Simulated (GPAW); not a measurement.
# Bilayer SnO: surface electronic structure, part 3 of 4

Wanted: the bands by layer, the work function or ionisation potential, and valence spectra of bilayer SnO. Spin–orbit coupling is left out of the bands unless a step names it.

GPAW 26.7.0; DFT, PBEsol, PAW datasets of GPAW, plane waves, scalar-relativistic.

So far, gap on the k-mesh (eV): step 3 (relaxation) 0.828.

### Step 4. Layer-resolved bands, DOS and potential

This is the main run. States are solved along the surface zone's path and weighed by where they lie along the normal, since photoemission sees the top layers.

run.py

```python
import json
import numpy as np
from ase import Atoms
from ase.parallel import paropen
from gpaw import GPAW, PW, FermiDirac, Mixer, MixerDif, setup_paths

setup_paths.insert(0, '.')
atoms = Atoms(['Sn', 'O', 'O', 'Sn', 'Sn', 'O', 'O', 'Sn'],
              cell=[[3.798631, -0.0, 0.0], [0.507972, 3.764514, 0.0], [0.0, 0.0, 23.29552]],
              scaled_positions=[[-0.003553, -0.003552, 0.657148], [-0.003484, 0.496616, 0.60725], [0.496615, -0.003484, 0.60725], [0.49616, 0.49616, 0.557254], [0.003915, 0.003915, 0.450386], [1.003536, 0.503461, 0.400431], [0.503461, 1.003536, 0.400431], [0.503811, 0.503812, 0.350422]],
              pbc=(True, True, True))
params = dict(mode=PW(500),
              xc='PBEsol',
              kpts={'size': (8, 8, 1), 'gamma': True},
              occupations=FermiDirac(0.02),
              nbands=-10,
              maxiter=200,
              txt='gs.txt',
              mixer=Mixer(0.05, 8, 80))
atoms.calc = calc = GPAW(**params)
atoms.get_potential_energy()
ef = calc.get_fermi_level()
nk, ns = len(calc.get_ibz_k_points()), calc.get_number_of_spins()
out = dict(free=atoms.get_potential_energy(force_consistent=True), ef=ef, nel=calc.get_number_of_electrons(), cell=atoms.cell[:], frac=atoms.get_scaled_positions(wrap=False),
           eig=[[calc.get_eigenvalues(k, s) for k in range(nk)] for s in range(ns)], forces=atoms.get_forces(apply_constraint=False))
out['v'] = calc.get_electrostatic_potential().mean(axis=(0, 1))
out['site_potential'] = calc.get_atomic_electrostatic_potentials()
dos = calc.dos(shift_fermi_level=False)
e = ef + np.arange(-30, 12, 0.05)
out['e'], out['dos'] = e - ef, dos.raw_dos(e, width=0.12)
kpts = [[0.5, 0.0, 0.0], [0.458333, 0.0, 0.0], [0.416667, 0.0, 0.0], [0.375, 0.0, 0.0], ..., [0.027778, -0.027778, 0.0]]  # list cut here
bands = calc.fixed_density(kpts=kpts, symmetry='off', txt='bands.txt', convergence={'bands': -2})
out['band_e'] = [[bands.get_eigenvalues(k, s) for k in range(len(kpts))] for s in range(ns)]
bands.write('bands.gpw', mode='all')
with paropen('out.json', 'w') as f:
    json.dump(out, f, default=lambda a: a.tolist())
```

Run with:

```bash
> gpaw-setup -f PBEsol Sn > setup.log
> gpaw-setup -f PBEsol O > setup.log
> OMP_NUM_THREADS=1 mpirun -n 4 gpaw python run.py > run.log
```

The program printed:

```text
__  _  _
 | _ |_)|_||  |
 |__||  | ||/\| - 26.7.0

units:  Angstrom and eV
cores:  4
OpenMP: True

Versions:

Paths:

Git-hashes:

OMP_NUM_THREADS: 1

Environment variables:
  GPAW_CPUPY:          False
  GPAW_DEBUG:          False
  GPAW_MPI_BACKEND:    cgpaw
  GPAW_MPI_OPTIONS:    None
  GPAW_NO_C_EXTENSION: False
  GPAW_NO_GPU_MPI:     False
  GPAW_TRACE:          False
  GPAW_USE_GPUS:       False

Input parameters:
  mode=PW(ecut=500.0),
  kpts=MonkhorstPack(size=(8, 8, 1), gamma=True),
  maxiter=200,
  mixer=Pulay(name='pulay', nmaxold=8, beta=0.05, weight=80, sigma=0.015, g_ss=None),
  nbands=-10,
  occupations=Occupations(name='fermi-dirac', width=0.02, fixmagmom=False),
  xc=XC(name='PBEsol')

Diagonalizing LCAO Hamiltonian
Converting LCAO to pw mode

       SnO

            O Sn

                O
       Sn
                   O
              Sn

Atoms  # Å, Bohr magnetons
|   | symbol |         x |         y |         z |    initial magnetic moments |
|---|--------|-----------|-----------|-----------|-----------------------------|
| 0 |     Sn | -0.015301 | -0.013372 | 15.308604 | ( 0.0000,  0.0000,  0.0000) |
| 1 |      O |  0.239033 |  1.869518 | 14.146205 | ( 0.0000,  0.0000,  0.0000) |
| 2 |      O |  1.884687 | -0.013116 | 14.146205 | ( 0.0000,  0.0000,  0.0000) |
| 3 |     Sn |  2.136764 |  1.867801 | 12.981522 | ( 0.0000,  0.0000,  0.0000) |
| 4 |     Sn |  0.016860 |  0.014738 | 10.491976 | ( 0.0000,  0.0000,  0.0000) |
| 5 |      O |  4.067807 |  1.895286 |  9.328248 | ( 0.0000,  0.0000,  0.0000) |
| 6 |      O |  2.422231 |  3.777825 |  9.328248 | ( 0.0000,  0.0000,  0.0000) |
| 7 |     Sn |  2.169714 |  1.896607 |  8.163263 | ( 0.0000,  0.0000,  0.0000) |

Unit cell  # Å
| periodic |        x |         y |         z |   lengths |    angles |
|----------|----------|-----------|-----------|-----------|-----------|
|      yes | 3.798631 | -0.000000 |  0.000000 |  3.798631 | 90.000000 |
|      yes | 0.507972 |  3.764514 |  0.000000 |  3.798631 | 90.000000 |
|      yes | 0.000000 |  0.000000 | 23.295520 | 23.295520 | 82.315101 |

Number of symmetries: 1
Symmetry operations  # r_c * U_cc + t_c -> r_c
|   | kind |            matrix            |
|---|------|------------------------------|
| 0 |  E   |  1, 0, 0,  0, 1, 0,  0, 0, 1 |

BZ-sampling:
  Number of BZ points: 64
  Number of IBZ points: 34

  Monkhorst-Pack size: [8, 8, 1]
  Monkhorst-Pack shift: [0.0625, 0.0625, 0.0]

K-points  # in reciprocal-cell coordinates
|     |                                coordinates |     weight |
|-----|--------------------------------------------|------------|
|   0 | (  0.00000000,   0.00000000,   0.00000000) | 0.01562500 |
|   1 | (  0.00000000,   0.12500000,   0.00000000) | 0.03125000 |
|   2 | (  0.00000000,   0.25000000,   0.00000000) | 0.03125000 |
|   3 | (  0.00000000,   0.37500000,   0.00000000) | 0.03125000 |
|   4 | (  0.00000000,   0.50000000,   0.00000000) | 0.01562500 |
|   5 | (  0.12500000,  -0.37500000,   0.00000000) | 0.03125000 |
|   6 | (  0.12500000,  -0.25000000,   0.00000000) | 0.03125000 |
|   7 | (  0.12500000,  -0.12500000,   0.00000000) | 0.03125000 |
|   8 | (  0.12500000,   0.00000000,   0.00000000) | 0.03125000 |
|   9 | (  0.12500000,   0.12500000,   0.00000000) | 0.03125000 |
| ... |                                            |            |
|  33 | (  0.50000000,   0.50000000,   0.00000000) | 0.01562500 |

Plane wave coefficients: 8501
Cutoff: 500.0 eV

Spin-components: 1 (collinear spins)
Bands:           50
Projectors:      44
Spin-degeneracy: 2
Datatype:        complex128

  Storage: CPU
  Wave functions: 229_432_000 bytes (57_358_000 per core)
  Projectors: 128_481_920 bytes (32_120_480 per core)

Parallelization:
  kpt:    4
  domain: 1
  band:   1

Density:
  Valence electrons: 80.0
  Components: 1
  Grid points: [ 20  20 125]
  Charge: 0.0  # |e|

Potential:
  Grid points: [ 20  20 125]

species:
  Sn:
    name:    Tin
    Z:       50.0
    valence: 14
    core:    36
    charge:  0.0  # [|e|]
    compensation charges:
      type: gauss
      rc: 0.38  # [Å]
      lmax: 2
    cutoffs:
      filter: 2.23  # [Å]
      core: 2.35  # [Å]
    projectors
    | kind |    occ | energy [eV] | rcut [Å] |
    |------|--------|-------------|----------|
    |   5s |  2.000 |     -10.584 |    1.201 |
    |   5p |  2.000 |      -3.711 |    1.270 |
    |   4d | 10.000 |     -25.798 |    1.185 |
    |    s |        |      16.628 |    1.201 |
    |    p |        |      23.501 |    1.270 |
    |    d |        |       1.413 |    1.185 |

    Using partial waves for Sn as LCAO basis

  O:
    name:    Oxygen
    Z:       8.0
    valence: 6
    core:    2
    charge:  0.0  # [|e|]
    compensation charges:
      type: gauss
      rc: 0.21  # [Å]
      lmax: 2
    cutoffs:
      filter: 1.17  # [Å]
      core: 0.83  # [Å]
    projectors
    | kind |    occ | energy [eV] | rcut [Å] |
    |------|--------|-------------|----------|
    |   2s |  2.000 |     -23.808 |    0.688 |
    |   2p |  4.000 |      -8.972 |    0.598 |
    |    s |        |       3.404 |    0.688 |
    |    p |        |      18.239 |    0.598 |
    |    d |        |       0.000 |    0.619 |

    Using partial waves for O as LCAO basis

Reference energy: -679879.481128  # eV

eigensolver:
  PPCG
  Converge bands: occupied
  niter=2

density mixing:
  Pulay-Mixer
  Linear mixing parameters: 0.05
  Old densities: 8
  Fourier metric: weight=80, sigma=0.015

occupation numbers:
  Fermi-Dirac:
    width: 0.0200  # eV

poisson solver:
  ecut: 4000.0  # eV

xc functional:
  name: PBEsol with 2 nearest neighbor stencil

Initialization done in: 2.592 s

convergence criteria:
- Maximum [total energy] change in last 3 cyles: 0.0005 eV / valence electron
- Maximum integral of absolute [dens]ity change: 0.0001 electrons / valence electron
- Maximum integral of absolute [eigenst]ate change: 4e-08 eV^2 / valence electron
maximum number of iterations: 200

SCF iterations
|iter     |     time |      energy | eigst |  dens |
|---------|----------|-------------|-------|-------|
|iter:   1|       0s |  -53.651125 | +0.17 |       |
|iter:   2|       6s |  -51.770164 | -1.01 | -1.02 |
|iter:   3|      12s |  -47.790203 | -0.31 | -1.08 |
|iter:   4|      18s |  -47.790387 | -1.85 | -1.41 |
|iter:   5|      24s |  -47.575795 | -1.70 | -1.46 |
|iter:   6|      30s |  -47.574374 | -3.26 | -1.98 |
|iter:   7|      37s |  -47.564477c| -2.80 | -2.01 |
|iter:   8|      43s |  -47.564751c| -2.94 | -2.57 |
|iter:   9|      49s |  -47.558782c| -3.15 | -2.51 |
|iter:  10|      55s |  -47.559041c| -4.49 | -3.07 |
|iter:  11|      61s |  -47.558778c| -5.16 | -3.08 |
|iter:  12|      67s |  -47.558768c| -5.90 | -3.66 |
|iter:  13|      73s |  -47.558766c| -6.56 | -3.84 |
|iter:  14|      79s |  -47.558766c| -6.83 | -4.13c|
|iter:  15|      85s |  -47.558767c| -7.04 | -4.42c|
|iter:  16|      91s |  -47.558767c| -7.56c| -4.51c|

Converged in 16 steps
SCF loop duration: 96.321 s (6.020 s/step)
Energy contributions relative to reference atoms: (reference = -679879.481128)

Energy contributions:
  Kinetic:          55.978081
  Coulomb:         -52.462228
  Zero:             -0.302459
  External:          0.000000
  Xc:              -50.772160
  Entropy:          -0.000000
  Spinorbit:         0.000000
  ----------------------------
  Free energy:     -47.558767
  Extrapolated:    -47.558767

dipole moment: (0.042730, 0.037400, -0.002251)  # |e|*Ang

Fermi level: 0.463
Eigenvalues  # (at kpt = [0.000, 0.000, 0.000])
| band index |      eig [eV] | occ [0-2] |
|------------|---------------|-----------|
|          0 |       -21.488 |     2.000 |
|        ... |               |           |
|         32 |        -3.543 |     2.000 |
|         33 |        -3.542 |     2.000 |
|         34 |        -3.027 |     2.000 |
|         35 |        -2.997 |     2.000 |
|         36 |        -1.703 |     2.000 |
|         37 |        -1.686 |     2.000 |
|         38 |        -1.334 |     2.000 |
|         39 |        -0.025 |     2.000 |
|         40 |         2.035 |     0.000 |
|         41 |         2.064 |     0.000 |
|         42 |         2.213 |     0.000 |
|         43 |         3.374 |     0.000 |
|         44 |         4.239 |     0.000 |
|         45 |         4.316 |     0.000 |
|         46 |         4.544 |     0.000 |
|         47 |         4.577 |     0.000 |
|        ... |               |           |
|         49 |         5.434 |     0.000 |

Gap: 0.807 eV
Transition (v -> c):
  (s=0, k=8, n=39, [0.12, 0.00, 0.00]) -> (s=0, k=33, n=40, [0.50, 0.50, 0.00])
Direct/indirect transitions are different
Direct gap: 2.008 eV
Transition at: (s=0, k=7, n=39, [0.12, -0.12, 0.00])

Forces  # eV/Ang
|        x |        y |        z |
|----------|----------|----------|
|  0.00115 |  0.00100 |  0.02673 |  # Sn   0
|  0.00542 | -0.00147 | -0.00388 |  # O    1
| -0.00072 |  0.00557 | -0.00388 |  # O    2
|  0.00632 |  0.00553 | -0.00848 |  # Sn   3
| -0.00688 | -0.00601 |  0.01609 |  # Sn   4
| -0.00275 |  0.00114 | -0.00394 |  # O    5
|  0.00076 | -0.00287 | -0.00394 |  # O    6
| -0.00332 | -0.00292 |  0.01125 |  # Sn   7

Force computation time: 0.889  # s

timing:  # [seconds]
  Total:  428.232  # ━━━━━━━━━━━━━━━━━━━━━━━━━━━━━━━━━━━━━━━━━━━━━━━━━━━━━━━━
  Init:     2.143  # ╸
  SCF:     96.320  # ━━━━━━━━━━━━╸
  Forces:   0.889  #

Max RSS: 490.738  # MiB
```

Elapsed: 7.2 min, on 4 MPI ranks of Arm Neoverse V1, shared host; 29 min of CPU time.

Numbers from this step:

```
Fermi energy                     : 0.4630 eV
gap on the k-mesh                : 0.8070 eV
ionisation potential, upper face : 4.574 eV
ionisation potential, lower face : 4.574 eV
```

A(k,E), total over k along the path and E. Zero: valence-band maximum.

Ten even steps from '_' (0.07 eV⁻¹) to '@' (5.54 eV⁻¹), each cell a mean:
```
__::==--==++**##++------****==::..........--==**++....==**##
__..--++==::::::::::..==**++++==--========++**++++------....
==::::++**..::::::==##**--::..--::::....::::....::%%**....::
..--==::::**--....==**======--::--======::..__..==::==**--..
====--::::--******==..__..::--..________..--++++::..::--****
______________....__________..==..____..::==--........__....
______________________________..--==----::..________________
__________________________________......____________________
________..::::::::::::::..________________________..::::::::
____..::..______________..::..________________..::::________
--====::::::::::::::::::::--==++******++========--::::::::::
====--::::--==++++++++++**############%%**::..........::==++
--::....----::........::::......::::::--++##----::::::--::..
__..::::::::::::::::::..__..::==**********%%@@**==----::::::
__..--==++####******==::::::----......____..==++++++++++****
--++++**==----++==----++++++--________________----==++++++++
@@##==..__..::..::..__..==++==----::::::..__..==##==::::....
%%##++::::::..__..::::==::____::--====++****==::..**--..____
::==++%%%%**********++..____..--====----====--::--==****++++
____::++**########****++------::..__________::==++--==**%%##
..::==::..______....::==--..________________..==::::..______
##--__________________..--________________..--..____________
```
Columns: k along the path (Å⁻¹) from 0 to 3.19 (not evenly spaced); rows upwards: E (eV) from -7.27 to 4.53.

A(k,E), top over k along the path and E. Zero: valence-band maximum.

Ten even steps from '0' (0.02 eV⁻¹) to '9' (2.28 eV⁻¹), each cell a mean:
```
024223332113764211111247510233
012531001103645444444465532100
211561101145211322112211275100
124225201352222234442001223520
542112566400011000001233101356
000000011000000100001211110001
000000000000000011111000000000
000000000000000000000000000000
000011111111000000000000001111
000100000000110000000000110000
333222212222334456643443222211
332223566666678876686210011246
211133211112211112225622223431
012221222221001355556896433222
013456666542123410000145555565
355543354234553000000003335555
963101211101454322210013742210
775222101224200123345542153100
235896556651001233333322336655
002457777665322100000013534687
123110001124310000000013221000
630000000001300000000130000000
```
Columns: k along the path (Å⁻¹) from 0 to 3.19 (not evenly spaced); rows upwards: E (eV) from -7.27 to 4.53.

A(k,E), middle over k along the path and E. Zero: valence-band maximum.

Ten even steps from '0' (0.02 eV⁻¹) to '9' (1.62 eV⁻¹), each cell a mean:
```
012465463011222111112333100257
134433335313422222223454336632
841221356896321111111100186135
232114311258974222221002632431
112333333211257200001368312443
000000000000003831125752222000
000000000000000288885200000000
000000000000000013320000000000
000133322334200000000000013322
001410000001342000000001331000
134211111111114655543344211111
441101111111122234453111000011
520011000001100111114643211100
022110011110013565555553111101
001223323321232111110012221222
112321122124421000000001122233
332001101100123222110012322100
531011000111000123344431021000
122333333320001233333421223333
001333322332122210000022222332
022100000012210000000013321000
620000000000200000000020000000
```
Columns: k along the path (Å⁻¹) from 0 to 3.19 (not evenly spaced); rows upwards: E (eV) from -7.27 to 4.53.

Peaks of A(k,E) at the labelled points: for each region the eleven nearest the zero at most, each over 6 % of that point's highest, and the highest may be left out; weight and spread sum the levels within three half widths or 0.3 eV, so near peaks share levels. Peaks of the spectral function, the first 40 of 112 rows:

```csv
point,weight on,E (eV),A (1/eV),weight near the peak,rms spread of levels (eV)
S,total,-7.19,7.014,4,0.071
S,total,-5.05,5.503,4,0.147
S,total,-4.79,5.81,4,0.147
S,total,-4.25,8.88,4,0.016
S,total,-2.01,4.413,2,0.022
S,total,-1.31,4.478,2,0.009
S,total,2.19,4.352,2,0.01
S,total,3.19,4.266,2,0.026
S,top,-7.15,2.532,1.385,0.068
S,top,-5.05,2.006,1.497,0.146
S,top,-4.79,2.28,1.497,0.146
S,top,-4.25,3.866,1.756,0.016
S,top,-1.99,1.106,0.481,0.022
S,top,-1.31,1.85,0.843,0.007
S,top,2.19,2.017,0.935,0.002
S,top,3.19,0.851,0.382,0.026
S,middle,-5.05,1.135,0.746,0.143
S,middle,-4.79,0.891,0.746,0.143
S,middle,-4.25,0.746,0.31,0.016
S,middle,-2.01,2.101,0.996,0.022
S,middle,-1.31,0.661,0.263,0.009
S,middle,2.19,0.273,0.099,0.01
S,middle,3.19,2.347,1.132,0.026
Γ,total,-5.93,5.535,5,0.165
Γ,total,-5.67,6.261,5,0.165
Γ,total,-3.59,5.172,3,0.124
Γ,total,-3.05,4.709,2,0.015
Γ,total,-1.73,4.681,3,0.17
Γ,total,-1.39,2.893,3,0.17
Γ,total,-0.05,2.252,1,0
Γ,total,2.03,5.326,3,0.078
Γ,total,3.35,2.404,1,0
Γ,total,4.27,5.075,4,0.145
Γ,total,4.51,5.271,4,0.145
Γ,top,-5.93,2.366,2.05,0.162
Γ,top,-5.67,2.555,2.05,0.162
Γ,top,-3.57,2.244,1.23,0.116
Γ,top,-3.05,1.821,0.765,0.015
Γ,top,-1.73,2.121,1.295,0.163
Γ,top,-1.39,1.139,1.295,0.163
```

(Part 3 of 4 ends here.)

[Logs are printed without paths, hosts, clocks, repeated set-up lines and the standing remarks that a program may print on its own settings, such as how far it seeks lower states.]

[Hosts, paths, dates, database ids (printed as entryN), source tags and the programs' standing remarks are cut or masked in the printed files.]

[Maps of the electrostatic potential energy from the unnamed code leave out the sawtooth potential of an applied field or a dipole correction, so their vacuum need not be flat; work functions include it.]
